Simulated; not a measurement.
**MgO (Periclase, Fm-3m): modes against uniaxial strain along [001]**

Wanted: the shifts of the zone-centre modes of MgO (Periclase, Fm-3m) with strain.

Calculated with an electronic-structure code; DFT LDA, scalar-relativistic, plane waves, PAW; PAW set soft_1.

This is a report of a sequence of runs, with most program output left out.

The database entry behind the starting cell differs from later determinations by our own check (about 0.1 % long), so it need not match the best structure at ambient conditions.

## 1. Set-up

It takes space group Fm-3m (No. 225, cubic). The conventional cell has a = 4.217 Å, b = 4.217 Å, c = 4.217 Å, α = 90.00°, β = 90.00°, γ = 90.00°. O has 6 Mg at 2.11 Å nearest. Mg has 6 O at 2.11 Å nearest. Farther neighbours and most contacts between anions are not listed.

## 2. Bringing the structure to rest

The cell and atoms are relaxed, since residual forces and stress would shift the frequencies.

Contents of input.yaml:

```yaml
crystal:
  lattice:
    - [0.0, 2.1085, 2.1085]
    - [2.1085, 0.0, 2.1085]
    - [2.1085, 2.1085, 0.0]
  atoms:
    - { symbol: O, position: [0.5, 0.5, 0.5] }
    - { symbol: Mg, position: [0.0, 0.0, 0.0] }
kpoints:
  mp_grid: { grid: [10, 10, 10] }
hamiltonian:
  xc: lda
  pseudopotentials: { kind: paw, paw: { folder: soft_1 }, xc_functional: pbe }
scf:
  occupations: { method: gaussian, width: 0.02 }
output:
  forces: true
  stress: true
  eigenvalues: true
  write_density: true
  write_potential: true
  elf: true
  volumetric_format: npy
relax:
  adjacent_minimum: "off"
  f_tol: 0.005
  max_steps: 80
  cell: { stress_tol: 0.05 }
```

Started as:

```bash
dft run input.yaml --threads 4 --pin off --max-ram 10240MiB --backend cpu --events-out ev --progress --plain --runs-dir out
```

The job ended after 1.9 s (4 threads of Arm Neoverse V2, shared host; peak memory 0.27 GiB).

The steps of the relaxation:

| step | energy less that of the first step (eV) | largest force component (eV/Å) | pressure (GPa) | volume (Å³) |
| --- | --- | --- | --- | --- |
| 1 | 0.0000 | 0.0000 | -6.40 | 18.75 |
| 2 | -0.0111 | 0.0000 | -3.72 | 18.43 |
| 3 | -0.0173 | 0.0000 | 0.22 | 18.00 |
| 4 | -0.0173 | 0.0000 | -0.01 | 18.03 |
| 5* | -0.0153 | 0.0000 | -0.21 | 18.03 |
| 6 | -0.0154 | 0.0000 | 0.00 | 18.01 |
| 7* | -0.0152 | 0.0000 | -0.01 | 18.01 |

Relaxation steps marked * repeat the geometry before them on a plane-wave basis chosen anew for their cell, so energy and pressure can jump there.

Forces are held to the 48 operations that the run works with; a distortion that breaks them can't arise in this run.

| conventional cell, symmetrised | before | after | change |
| --- | --- | --- | --- |
| a (Å) | 4.217 | 4.161 | -1.3 % |
| b (Å) | 4.217 | 4.161 | -1.3 % |
| c (Å) | 4.217 | 4.161 | -1.3 % |
| volume (Å³/atom) | 9.37 | 9.00 | -4.0 % |

Final coordinates:

```xyz
2
Lattice="0.0000 2.0803 2.0803 2.0803 0.0000 2.0803 2.0803 2.0803 0.0000" Properties=species:S:1:pos:R:3 pbc="T T T"
O     2.0803    2.0803    2.0803
Mg    0.0000    0.0000    0.0000
```

This step gave:

- pressure: -0.007198 GPa
- gap on the k-mesh: 5.029 eV
- volume per atom: 9.003 Å³

Valence density in the ac plane of the conventional cell at fractional y = 0.000, with atoms of O and Mg within 0.2 Å of it. It is the smooth field of the valence electrons, not physical close to the nuclei.

Values in e/Å³, 14 rows by 14 columns, each cell a mean:
```
19  8  1  0  1  2  5  7  4  1  0  0  3 14
 4  2  0  0  0  1  2  3  2  1  0  0  1  3
 0  0  0  0  0  0  1  1  1  0  0  0  0  0
 0  0  0  0  0  0  0  0  0  0  0  0  0  0
 2  1  0  0  0  0  1  1  1  0  0  0  1  1
 5  3  1  0  0  2  8 11  4  1  0  1  2  4
 8  5  2  0  0  4 19 26 11  1  0  1  3  7
 7  4  1  0  0  3 14 19  8  1  0  1  2  5
 3  2  1  0  0  1  3  4  2  0  0  0  1  2
 1  1  0  0  0  0  0  0  0  0  0  0  0  1
 0  0  0  0  0  0  0  0  0  0  0  0  0  0
 1  1  0  0  0  1  1  2  1  0  0  0  0  1
11  4  1  0  1  2  4  5  3  1  0  0  2  8
26 11  1  0  1  3  7  8  5  2  0  0  4 19
```
Columns run along a (4.2 Å), rows up along c (4.2 Å), edges of the conventional cell, whose origin can differ from the input's. Atoms in or near the plane, at fractional coordinates: O at (0.50, 0.00), O at (0.00, 0.50), Mg at (0.00, 0.00), Mg at (0.50, 0.50).

ELF in the ac plane of the conventional cell at fractional y = 0.000, with atoms of O and Mg within 0.2 Å of it. It is the smooth field of the valence electrons, not physical close to the nuclei.

Ten even steps from '_' (0.06) to '@' (0.80), each cell a mean:
```
::--..::%%@@##**@@@@++__::::
::..__..**@@@@@@@@%%==____::
..______--**%%%%##++..______
**++--..__..::::::..__..==++
@@@@##--____....____..++%%@@
%%@@@@++__..--::::__::##@@@@
==%%@@**..::::..::..::%%@@**
**@@@@++__::::::--..::%%@@##
@@@@%%==____::::..__..**@@@@
%%##++..______..______--**%%
::::..__..==++**++--..__..::
..____..++%%@@@@@@##--____..
::::__::##@@@@%%@@@@++__..--
..::..::%%@@**==%%@@**..::::
```
Columns run along a (4.2 Å), rows up along c (4.2 Å), edges of the conventional cell, whose origin can differ from the input's. Atoms in or near the plane, at fractional coordinates: O at (0.50, 0.00), O at (0.00, 0.50), Mg at (0.00, 0.00), Mg at (0.50, 0.50).

Electrostatic potential energy in the ac plane of the conventional cell at fractional y = 0.000, with atoms of O and Mg within 0.2 Å of it. With pseudopotentials it is smooth inside the atoms' cores, unlike the true potential.

Ten even steps from '_' (-76 eV) to '@' (11 eV), each cell a mean:
```
__::**@@@@##++==++%%@@%%==__
==**%%@@@@@@##**##@@@@@@##==
%%%%@@@@@@@@@@@@@@@@@@@@@@%%
@@@@@@@@@@@@@@@@@@@@@@@@@@@@
%%@@@@@@@@%%****##@@@@@@@@%%
++**@@@@%%**::..--##@@@@##++
==++%%@@%%==____..**@@@@**==
==++%%@@%%==____::**@@@@##++
**##@@@@@@##====**%%@@@@@@##
@@@@@@@@@@@@%%%%%%@@@@@@@@@@
@@@@@@@@@@@@@@@@@@@@@@@@@@@@
**##@@@@@@@@%%%%@@@@@@@@%%**
..--##@@@@##++++**@@@@%%**::
__..**@@@@**====++%%@@%%==__
```
Columns run along a (4.2 Å; values clipped at the 3rd and 97th percentile), rows up along c (4.2 Å), edges of the conventional cell, whose origin can differ from the input's. Atoms in or near the plane, at fractional coordinates: O at (0.50, 0.00), O at (0.00, 0.50), Mg at (0.00, 0.00), Mg at (0.50, 0.50).

In this step the volume went from 9.37 to 9.00 Å³/atom.

## 3. Tight relaxation

Phonons need small forces and stress, so the relaxation is finished with tight tolerances on 12×12×12 k points.

Contents of input.yaml:

```yaml
crystal:
  lattice:
    - [0.0, 2.0803230023, 2.0803230023]
    - [2.0803230023, 0.0, 2.0803230023]
    - [2.0803230023, 2.0803230023, 0.0]
  atoms:
    - { symbol: O, position: [0.5, 0.5, 0.5] }
    - { symbol: Mg, position: [0.0, 0.0, 0.0] }
kpoints:
  mp_grid: { grid: [12, 12, 12] }
hamiltonian:
  xc: lda
  pseudopotentials: { kind: paw, paw: { folder: soft_1 }, xc_functional: pbe }
scf:
  occupations: { method: fixed }
output:
  forces: true
  stress: true
  eigenvalues: true
relax:
  adjacent_minimum: "off"
  f_tol: 0.001
  max_steps: 60
  cell: { stress_tol: 0.01 }
```

The job ended after 0.71 s (4 threads; peak memory 0.25 GiB).

Little changed from the start: no atom moved by 0.005 Å and no cell edge by 0.1 %.

Numbers from this step:

```yaml
pressure: -0.009545 GPa
```

The forces vanish by symmetry and the pressure is -0.010 GPa, within the tolerances set. The cell now holds 9.00 Å³/atom.

## 4. Modes at rest

The modes at rest are the reference of the series, and the response to a field gives the dielectric tensor and the Born charges.

input.yaml: that of step 3 with these lines changed.

```diff
@@ -16,9 +16,6 @@
 output:
-  forces: true
-  stress: true
   eigenvalues: true
-relax:
-  adjacent_minimum: "off"
-  f_tol: 0.001
-  max_steps: 60
-  cell: { stress_tol: 0.01 }
+phonons:
+  method: dfpt
+  dielectric: true
+  rigid_motions: translations
```

Run time: 3.5 s. Hardware: 4 threads; peak memory 0.37 GiB.

Numbers from this step:

| Quantity | Value |
| --- | --- |
| sum-rule residual before enforcement | 2.35e-4 eV/Å² |
| miss of the charge sum rule | 1.16e-5 e |
| point group | m-3m |
| highest optical mode at the zone centre (no LO-TO term) | 407.1 cm⁻¹ |
| lowest optical zone-centre mode | 407.1 cm⁻¹ |
| mean high-frequency dielectric constant | 3.183 |
| largest Born charge (third of the trace) | -1.968 e |
| mean static dielectric constant | 9.804 |
| top of the zone-centre spectrum with the field | 714.4 cm⁻¹ |

Without the LO-TO term. Patterns of degenerate modes are one choice out of their space. Modes at Γ, with each element's share of the kinetic energy:

| mode | frequency (cm⁻¹) | symmetry | O % | Mg % |
| --- | --- | --- | --- | --- |
| 1 | 0.0 | acoustic | 40 | 60 |
| 2 | 0.0 | acoustic | 40 | 60 |
| 3 | 0.0 | acoustic | 40 | 60 |
| 4 | 407.1 | T1u | 60 | 40 |
| 5 | 407.1 | T1u | 60 | 40 |
| 6 | 407.1 | T1u | 60 | 40 |

Displacements in mode 6 (407.1 cm⁻¹), the largest set to 1:
```
O1   0.00  0.00  1.00
Mg2  0.00  0.00 -0.66
```

Optical modes at the zone centre, without and with the macroscopic field of the longitudinal modes; each column is sorted by frequency, so a row need not hold one and the same mode. Modes with and without the field, by row:

| rank among optical modes | no field (cm⁻¹) | q along (1, 0, 0) (cm⁻¹) |
| --- | --- | --- |
| 1 | 407.1 | 407.1 |
| 2 | 407.1 | 407.1 |
| 3 | 407.1 | 714.4 |

Born charge (rows field, columns displacement) (e), principal values of the symmetric part by kind of site:

| atom | atoms with these values | low | middle | high | mean |
| --- | --- | --- | --- | --- | --- |
| O1 | 1 | -1.97 | -1.97 | -1.97 | -1.97 |
| Mg2 | 1 | 1.97 | 1.97 | 1.97 | 1.97 |

In full for O1:

```
-1.97  0.00  0.00
 0.00 -1.97  0.00
 0.00  0.00 -1.97
```

High-frequency dielectric tensor:

```
3.18 0.00 0.00
0.00 3.18 0.00
0.00 0.00 3.18
```

Static dielectric tensor (ions relaxed, fixed cell):

```
9.80 0.00 0.00
0.00 9.80 0.00
0.00 0.00 9.80
```

Transverse modes. Lines of the infrared spectrum (strongest = 100):

| position (cm⁻¹) | label | relative intensity |
| --- | --- | --- |
| 407 | T1u | 100 |

Before it was imposed, the acoustic sum rule was missed by 2.3e-4 eV/Å² and the charge sum rule by 1.2e-5 e. Small misses are needed for a sound result but don't prove that mesh and cutoff are converged. The lowest optical mode is real, 407 cm⁻¹.

## 5. Relaxation of a member: uniaxial strain of +4 % along [001]

The cell takes a uniaxial strain of +4 % along [001]. The strained length and the angles are held, while the rest of the cell and the atoms relax.

input.yaml, the sections that differ from step 4:

```yaml
crystal:
  lattice:
    - [0.0, 2.0669380786, 2.1635359223]
    - [2.0669380786, 0.0, 2.1635359223]
    - [2.0669380786, 2.0669380786, 0.0]
  atoms:
    - { symbol: O, position: [0.5, 0.5, 0.5] }
    - { symbol: Mg, position: [0.0, 0.0, 0.0] }
  conventional_axes: [[-1, 1, 1], [1, -1, 1], [1, 1, -1]]
output:
  forces: true
  stress: true
  eigenvalues: true
relax:
  adjacent_minimum: "off"
  f_tol: 0.001
  max_steps: 60
  cell: { stress_tol: 0.01, fix: [c, angles] }
# kpoints, hamiltonian, scf: as in step 4
# phonons: removed
```

Run time: 3.6 s. Hardware: 4 threads; peak memory 0.3 GiB; 12 s of CPU time.

The steps of the relaxation:

| step | energy less that of the first step (eV) | largest force component (eV/Å) | pressure (GPa) | volume (Å³) |
| --- | --- | --- | --- | --- |
| 1 | 0.0000 | 0.0000 | -3.63 | 18.49 |
| 2 | -0.0002 | 0.0000 | -3.39 | 18.46 |
| 3 | -0.0004 | 0.0000 | -2.94 | 18.41 |
| 4 | -0.0004 | 0.0000 | -2.95 | 18.42 |
| 5* | -0.0002 | 0.0000 | -2.97 | 18.42 |
| 6 | -0.0002 | 0.0000 | -2.95 | 18.41 |
| 7* | -0.0002 | 0.0000 | -2.95 | 18.41 |

Relaxation steps marked * repeat the geometry before them on a plane-wave basis chosen anew for their cell, so energy and pressure can jump there.

Forces are held to the 16 operations that the run works with; a distortion that breaks them can't arise in this run.

| conventional cell, symmetrised | before | after | change |
| --- | --- | --- | --- |
| a (Å) | 2.923 | 2.917 | -0.2 % |
| b (Å) | 2.923 | 2.917 | -0.2 % |
| c (Å) | 4.327 | 4.327 | -0.0 % |
| volume (Å³/atom) | 9.24 | 9.21 | -0.4 % |

The relaxed structure:

```xyz
2
Lattice="0.0000 2.0629 2.1635 2.0629 0.0000 2.1635 2.0629 2.0629 0.0000" Properties=species:S:1:pos:R:3 pbc="T T T"
O     2.0629    2.0629    2.1635
Mg    0.0000    0.0000    0.0000
```

Numbers from this step:

* pressure: -2.947 GPa
* gap on the k-mesh: 4.729 eV
* volume per atom: 9.207 Å³

The forces vanish by symmetry.

## 6. Zone-centre modes of the member: uniaxial strain of +4 % along [001]

The zone-centre modes follow for uniaxial strain of +4 % along [001], with the response to a field.

input.yaml, the sections that differ from step 5:

```yaml
crystal:
  lattice:
    - [0.0, 2.062867703, 2.1635359223]
    - [2.062867703, 0.0, 2.1635359223]
    - [2.062867703, 2.062867703, 0.0]
  atoms:
    - { symbol: O, position: [0.5, 0.5, 0.5] }
    - { symbol: Mg, position: [0.0, 0.0, 0.0] }
output:
  eigenvalues: true
phonons:
  method: dfpt
  dielectric: true
  rigid_motions: translations
# kpoints, hamiltonian, scf: as in step 5
# relax: removed
```

Wall time 14 s (4 threads); peak memory 0.58 GiB; 50 s of CPU time.

Numbers from this step:

```
sum-rule residual before enforcement                    : 1.97e-4 eV/Å²
miss of the charge sum rule                             : 9.84e-6 e
point group                                             : 4/mmm
highest optical mode at the zone centre (no LO-TO term) : 438.8 cm⁻¹
lowest optical zone-centre mode                         : 276.5 cm⁻¹
mean high-frequency dielectric constant                 : 3.208
largest Born charge (third of the trace)                : -1.976 e
mean static dielectric constant                         : 11.75
top of the zone-centre spectrum with the field          : 727.5 cm⁻¹
```

Without the LO-TO term. Patterns of degenerate modes are one choice out of their space. Modes at Γ, with each element's share of the kinetic energy:

| mode | frequency (cm⁻¹) | symmetry | O % | Mg % |
| --- | --- | --- | --- | --- |
| 1 | 0.0 | acoustic | 40 | 60 |
| 2 | 0.0 | acoustic | 40 | 60 |
| 3 | 0.0 | acoustic | 40 | 60 |
| 4 | 276.5 | A2u | 60 | 40 |
| 5 | 438.8 | Eu | 60 | 40 |
| 6 | 438.8 | Eu | 60 | 40 |

Displacements in mode 4 (276.5 cm⁻¹), the largest set to 1:
```
O1   0.00  0.00  1.00
Mg2  0.00  0.00 -0.66
```

Displacements in mode 5 (438.8 cm⁻¹), the largest set to 1:
```
O1   0.00  1.00  0.00
Mg2  0.00 -0.66  0.00
```

Transverse modes. Lines of the infrared spectrum (strongest = 100):

| position (cm⁻¹) | label | relative intensity |
| --- | --- | --- |
| 276 | A2u | 52 |
| 439 | Eu | 100 |

Without the LO-TO term the lowest optical mode is real, 276 cm⁻¹, and the highest lies at 438.8 cm⁻¹.

For the highest optical mode at the zone centre (no LO-TO term), step 4 gave 407 cm⁻¹; this run, with strain 4 %, gives 439 cm⁻¹ (+8 %).

## 7. A member of the series: uniaxial strain of -4 % along [001]

The cell takes a uniaxial strain of -4 % along [001]. The strained length and the angles are held, while the rest of the cell and the atoms relax.

input.yaml, the sections that differ from step 6:

```yaml
crystal:
  lattice:
    - [0.0, 2.0955064357, 1.9971100823]
    - [2.0955064357, 0.0, 1.9971100823]
    - [2.0955064357, 2.0955064357, 0.0]
  atoms:
    - { symbol: O, position: [0.5, 0.5, 0.5] }
    - { symbol: Mg, position: [0.0, 0.0, 0.0] }
  conventional_axes: [[-1, 1, 1], [1, -1, 1], [1, 1, -1]]
output:
  forces: true
  stress: true
  eigenvalues: true
relax:
  adjacent_minimum: "off"
  f_tol: 0.001
  max_steps: 60
  cell: { stress_tol: 0.01, fix: [c, angles] }
# kpoints, hamiltonian, scf: as in step 6
# phonons: removed
```

The job ended after 3 s (4 threads; peak memory 0.29 GiB).

(Part 1 of 2 ends here.)

[Logs are printed without paths, hosts, clocks, repeated set-up lines and the standing remarks that a program may print on its own settings, such as how far it seeks lower states.]

[Hosts, paths, dates, database ids (printed as entryN), source tags and the programs' standing remarks are cut or masked in the printed files.]
